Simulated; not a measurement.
## One crystal, many levels of theory: MoS2 (layers cut from the bulk crystal)

Aim: the gap of MoS2 (layers cut from the bulk crystal) at several levels of theory on one structure, with the time that each takes.

Main program and level: unnamed code; density functionals, hybrids and G0W0, plane waves, PAW.

## (1) The structure

The cell holds 9 atoms: 6 S and 3 Mo. Its edges and angles: a = 3.116 Å, b = 3.116 Å, c = 52.600 Å, α = 90.0°, β = 90.0°, γ = 120.0°. It derives from MoS2. Regions: layer 1, 3 atoms (2 S and 1 Mo); layer 2, 3 atoms (2 S and 1 Mo); layer 3, 3 atoms (2 S and 1 Mo). Vacuum lies along c.

The structure was relaxed with PBEsol-D3(BJ). At the settings of the band run the largest force is still 0.10 eV/Å. The runs that relaxed it are not among those shown. The default PAW set here is soft_2. Its files were made with PBE. The Coulomb interaction is cut off across the vacuum.

## (2) PBEsol on the 9×9×1 mesh

Levels along a band path, at the cheap level, show where the edges lie and whether the meshes to come will hold them.

This step: DFT, PBEsol, plane waves, PAW.

File input.yaml:

```yaml
crystal:
  lattice:
    - [3.1158716118, 0.0, 0.0]
    - [-1.5579358059, 2.6984239707, 0.0]
    - [0.0, 0.0, 52.6]
  atoms:
    - { symbol: S, position: [0.75, 0.25, 0.3600360148] }
    - { symbol: Mo, position: [0.0833333333, 0.9166666667, 0.3897436905] }
    - { symbol: S, position: [0.75, 0.25, 0.4194346753] }
    - { symbol: S, position: [0.0833333333, 0.9166666667, 0.4703538471] }
    - { symbol: Mo, position: [0.4166666667, 0.5833333333, 0.4999636025] }
    - { symbol: S, position: [0.0833333333, 0.9166666667, 0.529649471] }
    - { symbol: S, position: [0.4166666667, 0.5833333333, 0.5805773126] }
    - { symbol: Mo, position: [0.75, 0.25, 0.6102250258] }
    - { symbol: S, position: [0.4166666667, 0.5833333333, 0.6399639852] }
  periodic: [true, true, false]
kpoints:
  mp_grid: { grid: [9, 9, 1] }
  band_path:
    path:
      - [0, 0, 0]
      - [0.5, 0, 0]
      - [0.3333333333333, 0.3333333333333, 0]
      - [0, 0, 0]
    npoints: 10
hamiltonian:
  xc: pbesol
scf:
  occupations: { method: fermi_dirac, width: 0.02 }
  n_extra_bands: 7
output:
  eigenvalues: true
  forces: true
  stress: true
  write_density: true
  write_potential: true
  elf: true
  volumetric_format: npy
```

Command:

```
dft run input.yaml --threads 3 --pin off --max-ram 92160MiB --backend cuda --events-out ev --progress --plain --runs-dir out --devices 1 --max-vram 13GiB
```

Numbers of over 12 decimals in the logs are rounded to 6 here.

The log of the run:

```text
scf.n_extra_bands = 7 over 39 filled bands (N_el = 78.0): the run solves 46 bands
GPUs: using 1 of 1 available (devices: 1).
Engine: dft, x86_64-unknown-linux-gnu
Pseudopotentials: kind: paw
Pseudopotential: S, paw, valence charge 6, recommended cutoff 420 eV (normal), S.paw
Pseudopotential: Mo, paw, valence charge 14, recommended cutoff 420 eV (normal), Mo.paw
Functional definition: PBEsol
  exchange = pbesol_x
  correlation = pbesol_c
device memory: the entry about to start is reckoned to put 6.0 GiB on a device that reports 41.4 GiB free (of which the cap on the GPU budget leaves the run 13.0 GiB)
GPU FFT provider: cuFFT
GPU libraries: cuBLAS 13.8.2, cuFFT 12.4.0, cuSOLVER 12.3.4
Crystal: 9 atoms, lattice volume = 442.258 Å³
Basis set: ecut = 420 eV, 8587 PW (Γ), exchange–correlation on 48×48×720 points (8 copies of the dense FFT grid, shifted against one another)
Bands: 46, of which v1, the nominal top of the filled ones, is band 39 counted from 1 (38 counted from 0)
Symmetry: 6 space group operations
Space group: P3m1 (ITA 156), of the structure as read, at distance tolerance 7.6e-5 Å
k-points: 12 of 81 (time reversal used)
Non-local potential: S, projectors of the file, l = 0: 2, l = 1: 2, l = 2: 2
Non-local potential: Mo, projectors of the file, l = 0: 3, l = 1: 2, l = 2: 2, l = 3: 1
PAW form: soft (Blöchl's): semilocal exchange-correlation on the pseudo side does not see the compensation charge
PAW frozen core: S, regenerated for the run's functional, and the local potential with it (the file was generated under x = pbe(κ = 0.804, μ = 0.219515), c = pbe(β = 0.066725))
PAW frozen core: Mo, regenerated for the run's functional, and the local potential with it (the file was generated under x = pbe(κ = 0.804, μ = 0.219515), c = pbe(β = 0.066725))
PAW one-centre angular grid: S, 110 points (default); XC on 64 Gauss nodes
PAW one-centre angular grid: Mo, 590 points (default); XC on 64 Gauss nodes
Initial density: superposition of atomic densities (neutral atoms: chi_scale 0, normalization atom), corrected by the library's trained network
Initial wavefunctions: pseudopotential atomic-orbital guess
GPU buffer pool allocated for 207360 grid points (all kernels)
GPU transforms: local potential and band sums: pruned to the plane-wave sphere, on 24×24×360
Functional: x = pbesol(κ = 0.804, μ = 0.123457), c = pbesol(β = 0.046)
SCF iter   1: F=—  HF=-20010.371773 eV  |F-HF|=—  |Δ(HF+E_count)|=         —  Δρ=4.21e-3  dr2=1.96e-1  ethr=1.77e-3  ⟨swp⟩=11.8  Hψ=3556  notcnv=0
preconditioner: auto → Resta (q_TF=auto, 2.043 Å⁻¹)  ε∞=3.8  [insulator: Δε(μ)=0.766 eV  Ē_g=7.757 eV  σ=0.020 eV  W_gap=1.00  n_scr=34 (ndim 8)  ℏωp=13.0 eV  f_vac=0.653  D(μ)=0.00/eV (n_scr^D=0)  ε∞_Penn≈3.8  vacuum switching on, ρ_ref=4.4e-3 e/Å³]
SCF iter   2: F=—  HF=-20010.379429 eV  |F-HF|=—  |Δ(HF+E_count)|=   7.66e-3  Δρ=2.79e-3  dr2=1.28e-1  ethr=2.51e-4  ⟨swp⟩=4.9  Hψ=1481  notcnv=0  defer=16
SCF iter   3: F=—  HF=-20010.369986 eV  |F-HF|=—  |Δ(HF+E_count)|=   9.44e-3  Δρ=1.63e-3  dr2=5.96e-3  ethr=1.64e-4  ⟨swp⟩=4.8  Hψ=1097  notcnv=0  defer=14
SCF iter   4: F=—  HF=-20010.373648 eV  |F-HF|=—  |Δ(HF+E_count)|=   3.66e-3  Δρ=5.09e-4  dr2=2.49e-3  ethr=7.64e-6  ⟨swp⟩=3.9  Hψ=1699  notcnv=0  defer=13
SCF iter   5: F=—  HF=-20010.373465 eV  |F-HF|=—  |Δ(HF+E_count)|=   1.83e-4  Δρ=1.91e-4  dr2=3.54e-4  ethr=3.19e-6  ⟨swp⟩=2.3  Hψ=789  notcnv=0  defer=13
SCF iter   6: F=—  HF=-20010.373495 eV  |F-HF|=—  |Δ(HF+E_count)|=   2.99e-5  Δρ=8.34e-5  dr2=1.63e-4  ethr=4.54e-7  ⟨swp⟩=3.0  Hψ=1211  notcnv=0  defer=13
SCF iter   7: F=—  HF=-20010.373435 eV  |F-HF|=—  |Δ(HF+E_count)|=   5.97e-5  Δρ=4.68e-5  dr2=5.04e-5  ethr=2.09e-7  ⟨swp⟩=2.6  Hψ=829  notcnv=0  defer=13
SCF iter   8: F=—  HF=-20010.373592 eV  |F-HF|=—  |Δ(HF+E_count)|=   1.57e-4  Δρ=2.50e-5  dr2=8.65e-6  ethr=6.46e-8  ⟨swp⟩=2.8  Hψ=917  notcnv=0  defer=13
SCF iter   9: F=—  HF=-20010.373593 eV  |F-HF|=—  |Δ(HF+E_count)|=   6.09e-7  Δρ=8.58e-6  dr2=1.66e-6  ethr=1.11e-8  ⟨swp⟩=3.0  Hψ=1116  notcnv=0  defer=13
SCF iter  10: F=—  HF=-20010.373592 eV  |F-HF|=—  |Δ(HF+E_count)|=   1.07e-7  Δρ=4.44e-6  dr2=4.45e-7  ethr=2.13e-9  ⟨swp⟩=2.8  Hψ=978  notcnv=0  defer=13
SCF iter  11: F=-20010.373592 eV  HF=-20010.373592 eV  |F-HF|=4.09e-9  |Δ(HF+E_count)|=   9.55e-9  Δρ=1.46e-6  dr2=2.65e-8  ethr=1.28e-10  ⟨swp⟩=24.7  Hψ=7659  notcnv=0
SCF 1 converged in 11 iterations: F = -20010.373592 eV  dr2 = 2.65e-8
[...]
device memory: the entry about to start is reckoned to put 4.2 GiB on a device that reports 41.1 GiB free (of which the cap on the GPU budget leaves the run 13.0 GiB)
NSCF: frozen V_eff on 31 k-points
SCF converged after 11 iterations
Free energy (F): -20010.373592 eV
Harris-Foulkes:  -20010.373592 eV  (|F-HF|=4.09e-9)
Internal energy: -20010.373592 eV  (E = F + TS)
E sigma→0 (E₀):  -20010.373592 eV
Fermi energy:    -4.686088 eV
--- Per-component energies (eV) ---
  E_band       = -1732.854532
  E_kinetic    = 1975.535406
  E_local      = -497652.945779  (includes V_loc(G=0)·N_el)
  E_nonlocal   = 604.822011
  E_hartree    = 247510.879576
  E_xc         = -1129.794278
  E_vxc        = -1217.382347  (∫ρ·V_xc dr)
  E_paw        = -12936.068065  (= ΣΔE_a)
  E_vpaw       = -464.619894  (= ΣTr[D̂ρ^β])
  E_aug_tail   = 0.000097  (compensation charges beyond the density's cutoff)
  E_ewald      = 241616.197845
  E_core_change = 0.999594  (= ΣΔE_core)
  E_smearing   = -0.000000  (= −TS)
  E_closure    = 0.000000  (closes the sum)
  Σ components = -20010.373592   (vs F -20010.373592, Δ=0.00e0)
--- Forces (eV/Å), atoms counted from 1 ---
  atom   1  S      0.00000000     0.00000000    -0.07850344
  atom   2  Mo     0.00000000     0.00000000    -0.10201361
  atom   3  S      0.00000000     0.00000000    -0.03928581
  atom   4  S      0.00000000     0.00000000     0.01181688
  atom   5  Mo     0.00000000     0.00000000    -0.00065506
  atom   6  S      0.00000000     0.00000000    -0.01107967
  atom   7  S      0.00000000     0.00000000     0.04030050
  atom   8  Mo     0.00000000     0.00000000     0.10129685
  atom   9  S      0.00000000     0.00000000     0.07814540
  max |Σ_I F_I| component: 2.20e-5 eV/Å
--- 2D stress c σ (N/m, compression-positive) ---
        6.166253       0.000000       0.000000
        0.000000       6.166253       0.000000
        0.000000       0.000000       0.000000
  P = ½ c Tr σ = 6.1663 N/m
--- Band table (eV; the first three rows and the last of 12) ---
  k-point 0: bands = [... 35 lower, -6.9163, -6.4020, -5.4351, -5.0713, -3.1770, -3.1770, -3.0622, -3.0622, ... 3 higher]
  k-point 1: bands = [... 35 lower, -6.6542, -6.3933, -5.6965, -5.4970, -3.3453, -3.3118, -3.2149, -3.1881, ... 3 higher]
  k-point 2: bands = [... 35 lower, -6.8647, -6.7182, -6.5326, -6.3897, -3.9793, -3.6762, -3.5874, -3.4013, ... 3 higher]
  k-point 11: bands = [... 35 lower, -7.9722, -6.0684, -5.9527, -5.8178, -4.1661, -4.0770, -3.9455, -3.1248, ... 3 higher]
```

Elapsed: 12 s, on 1 × NVIDIA H100 80GB HBM3 (shared by 6 runs) with 3 threads of AMD EPYC 7R13 (Zen 3), shared host; peak memory 1.1 GiB; 16 s of CPU time.

This step gave:

```
filled bands                    : 39
gap                             : 0.7479 eV
valence top at                  : Γ
conduction bottom at            : k = (0.167, 0.167, 0.000)
least direct gap                : 1.652 eV
cell height                     : 52.60 Å
thickness between outer atoms   : 14.72 Å
ionisation potential (top face) : 5.189 eV
electron affinity (top face)    : 4.441 eV
```

The gap is indirect, with the least direct gap 0.90 eV higher.

## (3) PBEsol+SOC on the 9×9×1 mesh

Spin-orbit coupling can split or shift the edges; a non-collinear run measures by how much.

This step: DFT, PBEsol with spin-orbit coupling, plane waves, PAW.

input.yaml: that of step 2 with these lines changed.

```diff
@@ -20,7 +20,7 @@
     path:
-      - [0, 0, 0]
-      - [0.5, 0, 0]
-      - [0.3333333333333, 0.3333333333333, 0]
-      - [0, 0, 0]
-    npoints: 10
+      - [0.0, 0.0, 0.0]
+      - [0.5, 0.0, 0.0]
+      - [0.3333333333, 0.3333333333, 0.0]
+      - [0.1666666667, 0.1666666667, 0.0]
+    npoints: 1
 hamiltonian:
@@ -29,3 +29,6 @@
   occupations: { method: fermi_dirac, width: 0.02 }
-  n_extra_bands: 7
+  n_extra_bands: 14
+magnetization:
+  noncollinear: true
+  spin_orbit: true
 output:
```

The log of the run:

```text
[...]
GPUs: using 1 of 1 available (devices: 1).
[...]
non-collinear run that drives no moment, with spin-orbit: no starting moment large enough to seed its density (crystal.atoms[].spin), no starting occupations that ask for one, no magnetisation constraint and no magnetic field, so the semilocal B_xc is pinned to zero
[...]
GPU FFT provider: cuFFT
GPU libraries: cuBLAS 13.8.2, cuFFT 12.4.0, cuSOLVER 12.3.4
Crystal: 9 atoms, lattice volume = 442.258 Å³
Basis set: ecut = 420 eV, 8587 PW (Γ), exchange–correlation on 48×48×720 points (8 copies of the dense FFT grid, shifted against one another)
Bands: 92, of which v1, the nominal top of the filled ones, is band 78 counted from 1 (77 counted from 0)
Symmetry: 6 space group operations + 6 with time reversal
[...]
k-points: 12 of 81 (time reversal used)
[...]
atom   5  Mo    -0.00000000     0.00000000    -0.00069348
  atom   6  S      0.00000000     0.00000000    -0.01006199
  atom   7  S      0.00000000     0.00000000     0.03933052
  atom   8  Mo     0.00000000     0.00000000     0.10126608
  atom   9  S      0.00000000     0.00000000     0.07907623
  max |Σ_I F_I| component: 7.44e-6 eV/Å
--- 2D stress c σ (N/m, compression-positive) ---
        6.170334       0.000000       0.000000
        0.000000       6.170334       0.000000
        0.000000       0.000000       0.000000
  P = ½ c Tr σ = 6.1703 N/m
--- Band table (eV; the first three rows and the last of 12) ---
  k-point 0: bands = [... 74 lower, -5.4325, -5.4325, -5.0675, -5.0675, -3.2159, -3.2159, -3.1415, -3.1415, ... 10 higher]
  k-point 1: bands = [... 74 lower, -5.6963, -5.6929, -5.4957, -5.4923, -3.3663, -3.3513, -3.3031, -3.2981, ... 10 higher]
  k-point 2: bands = [... 74 lower, -6.5333, -6.5263, -6.3935, -6.3801, -3.9846, -3.9742, -3.6798, -3.6792, ... 10 higher]
  k-point 11: bands = [... 74 lower, -5.9952, -5.8875, -5.8798, -5.7444, -4.1691, -4.1673, -4.0795, -4.0782, ... 10 higher]
[key lines of the parts left out:]
SCF converged after 14 iterations
Magnetization: |M| = 0.0000 μB,  M = (+0.0000, +0.0000, +0.0000) μB
Free energy (F): -20013.838934 eV
Fermi energy:    -4.688096 eV
```

Run time: 19 s. Hardware: 1 × NVIDIA H100 80GB HBM3 (shared by 6 runs) with 3 threads; peak memory 1.5 GiB; 23 s of CPU time.

This step gave:

```yaml
gap: 0.7249 eV
valence_top_at: Γ
conduction_bottom_at: k = (0.167, 0.167, 0.000)
least_direct_gap: 1.575 eV
cell_height: 52.60 Å
thickness_between_outer_atoms: 14.72 Å
ionisation_potential_top_face: 5.185 eV
electron_affinity_top_face: 4.460 eV
```

The gap stands −0.02 eV against PBEsol.

## (4) HSE06 on the 9×9×1 mesh

HSE06 mixes in a quarter of exact exchange at short range. Exchange couples all pairs of k points, which makes a full band path dear, so levels are read on the mesh and at chosen points.

This step: DFT, HSE06, plane waves, PAW.

input.yaml: that of step 3 with these lines changed.

```diff
@@ -26,13 +26,8 @@
 hamiltonian:
-  xc: pbesol
+  xc: hse06
 scf:
-  occupations: { method: fermi_dirac, width: 0.02 }
-  n_extra_bands: 14
-magnetization:
-  noncollinear: true
-  spin_orbit: true
+  occupations: { method: fixed }
+  n_extra_bands: 7
 output:
   eigenvalues: true
-  forces: true
-  stress: true
   write_density: true
```

The log of the run:

```text
[...]
GPUs: using 1 of 1 available (devices: 1).
[...]
davidson cushion auto → on  (no smearing: the cushion is to keep the highest requested band from converging to the state above it; pin scf.eigensolver.cushion to override)
[...]
GPU FFT provider: cuFFT
GPU libraries: cuBLAS 13.8.2, cuFFT 12.4.0, cuSOLVER 12.3.4
Crystal: 9 atoms, lattice volume = 442.258 Å³
Basis set: ecut = 420 eV, 8587 PW (Γ)
[...]
k-point 0: bands = [... 35 lower, -7.5294, -6.8770, -5.8728, -5.4494, -2.8432, -2.8432, -2.7200, -2.7200, ... 3 higher]
  k-point 1: bands = [... 35 lower, -7.2365, -6.8917, -6.1602, -5.9132, -3.0418, -2.9709, -2.9032, -2.8900, ... 3 higher]
  k-point 2: bands = [... 35 lower, -7.4784, -7.2597, -7.0444, -6.9016, -3.7333, -3.4143, -3.3414, -3.1427, ... 3 higher]
  k-point 11: bands = [... 35 lower, -8.7738, -6.4492, -6.3312, -6.1977, -4.0521, -3.9676, -3.8341, -2.7108, ... 3 higher]
  the weakly bound empty levels are not read free of the cell's end (exact_exchange)
[key lines of the parts left out:]
Free energy (F): -20297.188330 eV
Fermi energy:    -5.449386 eV
```

The job ended after 1.7 min (1 × NVIDIA H100 80GB HBM3 (shared by 6 runs) with 3 threads; peak memory 2.8 GiB; 2.3 min of CPU time).

Numbers from this step:

- gap: 1.337 eV
- valence top at: Γ
- conduction bottom at: k = (0.167, 0.167, 0.000)
- least direct gap: 2.146 eV
- ionisation potential (top face): 5.566 eV
- electron affinity (top face): 4.229 eV

The gap stands +0.59 eV against PBEsol.

## (5) G0W0@PBEsol, 9×9×1 mesh, 588 empty bands, screening to 70 eV

G0W0 replaces the xc potential by the self-energy, built once from these orbitals. Only a window of levels is corrected, while the sums run over the empty bands that the input names.

This step: G0W0 on PBEsol, plane waves, PAW.

input.yaml: that of step 4 with these lines changed.

```diff
@@ -18,19 +18,12 @@
   mp_grid: { grid: [9, 9, 1] }
-  band_path:
-    path:
-      - [0.0, 0.0, 0.0]
-      - [0.5, 0.0, 0.0]
-      - [0.3333333333, 0.3333333333, 0.0]
-      - [0.1666666667, 0.1666666667, 0.0]
-    npoints: 1
 hamiltonian:
-  xc: hse06
+  xc: pbesol
 scf:
   occupations: { method: fixed }
-  n_extra_bands: 7
-output:
-  eigenvalues: true
-  write_density: true
-  write_potential: true
-  elf: true
-  volumetric_format: npy
+  convergence: { dr2_threshold: 1.0e-10 }
+gw:
+  n_empty_bands: 588
+  ecut_chi: 70.0
+  qp_bands: [v3, c3]
+  qp_kpoints: band_edges
+  screening: { model: contour_deformation }
```

The log of the run:

```text
GPUs: using 1 of 1 available (devices: 1).
[...]
GPU FFT provider: cuFFT
GPU libraries: cuBLAS 13.8.2, cuFFT 12.4.0, cuSOLVER 12.3.4
Crystal: 9 atoms, lattice volume = 442.258 Å³
Basis set: ecut = 420 eV, 8587 PW (Γ)
Bands: 48, of which v1, the nominal top of the filled ones, is band 39 counted from 1 (38 counted from 0)
[... 1 set-up line as in the run before ...]
[...]
k-points: 12 of 81 (time reversal used)
[...]
1    38     -5.6960   -19.1877     1.1839   -18.0946  0.7442    -5.6053    -5.6051  root
[...]
11    39     -5.8172   -19.2866     0.5820   -18.9500  0.7383    -5.5726    -5.5719  root
    11    40     -4.1656   -16.1636    -3.7086   -20.6756  0.7354    -3.3479    -3.3621  root
    11    41     -4.0765   -16.1839    -3.6962   -20.6692  0.7403    -3.2754    -3.2875  root
    11    42     -3.9449   -16.1758    -3.6931   -20.6746  0.7354    -3.1258    -3.1392  root
[key lines of the parts left out:]
SCF converged after 16 iterations
Free energy (F): -20010.373780 eV
Fermi energy:    -5.070796 eV
```

Wall time 3.6 min (1 × NVIDIA H100 80GB HBM3 (shared by 6 runs) with 3 threads); peak memory 3.2 GiB.

Numbers from this step:

```
bands summed                                 : 627
plane waves in the screening matrix          : 587
G0W0 gap on the mesh                         : 1.289 eV
k of the valence top                         : 0, 0, 0
k of the conduction bottom                   : 0.1111, 0.2222, 0
starting gap on the mesh                     : 0.8211 eV
least direct G0W0 gap on the computed points : 2.210 eV
```

The gap on the mesh goes from 0.82 eV to 1.29 eV, a correction of +0.47 eV. Between the two edge states, bare exchange in place of the xc potential would open the gap by 4.79 eV, and correlation takes back 4.33 eV. The start differs from the 0.75 eV found before because this mesh misses an edge.

## (6) The ladder

Times are wall times on 1 × NVIDIA H100 80GB HBM3 (shared by 6 runs) with 3 threads of AMD EPYC 7R13 (Zen 3), shared host, good to a factor of about two. G0W0 rows are gaps on the mesh, lowered by the amount that the mesh misses the start's edges, a rough step that assumes the same correction there, and left as they are where G0W0 moved an edge. Each GW time includes its own self-consistent start, and the row with a band path holds that path's cost.

| level | mesh | empty bands, cutoff | gap (eV) | least direct gap (eV) | time |
| --- | --- | --- | --- | --- | --- |
| PBEsol | 9×9×1 | - | 0.75 | 1.65 | 12 s |
| PBEsol+SOC | 9×9×1 | - | 0.72 | 1.58 | 19 s |
| HSE06 | 9×9×1 | - | 1.34 | 2.15 | 1.7 min |
| G0W0@PBEsol | 9×9×1 | 588, 70 eV | 1.22 | - | 3.6 min |

## (7) What came out

- PBEsol: 0.75 eV
- PBEsol+SOC: 0.72 eV
- HSE06: 1.34 eV
- G0W0@PBEsol: 1.22 eV (627 bands)
- how G0W0 is read: gap on the mesh, lowered by the amount that the mesh misses the start's edges, a rough step that assumes the same correction there
- known limits: not at the basis limit; coarse mesh for a sheet; no spin-orbit coupling

In words: The lowest rung within 0.25 eV of G0W0@PBEsol is HSE06 (1.34 eV). Of the functionals, HSE06 lies nearest G0W0@PBEsol (+0.12 eV), at 0.48 times its time. Spin-orbit coupling changes the PBEsol gap by −0.02 eV; only rows marked SOC hold it. Bands and cutoff are finite, so the gap is not at the basis limit. The miss can reach some tenths of an eV and take either sign; the mesh is an error of its own. The mesh in the plane is coarse for a sheet; gap and any exciton binding can still move on denser ones.

[Paths, hosts, dates, memory and timing lines, banners, echoed tables and standing remarks are left out of the program output.]

[Logs are printed without paths, hosts, clocks, repeated set-up lines and the standing remarks that a program may print on its own settings, such as how far it seeks lower states.]

[Runs of the session that timed out or met a known fault of the program may be left out.]

[Cells called generated may have been cut or substituted from an entry of the Crystallography Open Database or the Materials Project.]

[Hosts, paths, dates, database ids (printed as entryN), source tags and the programs' standing remarks are cut or masked in the printed files.]
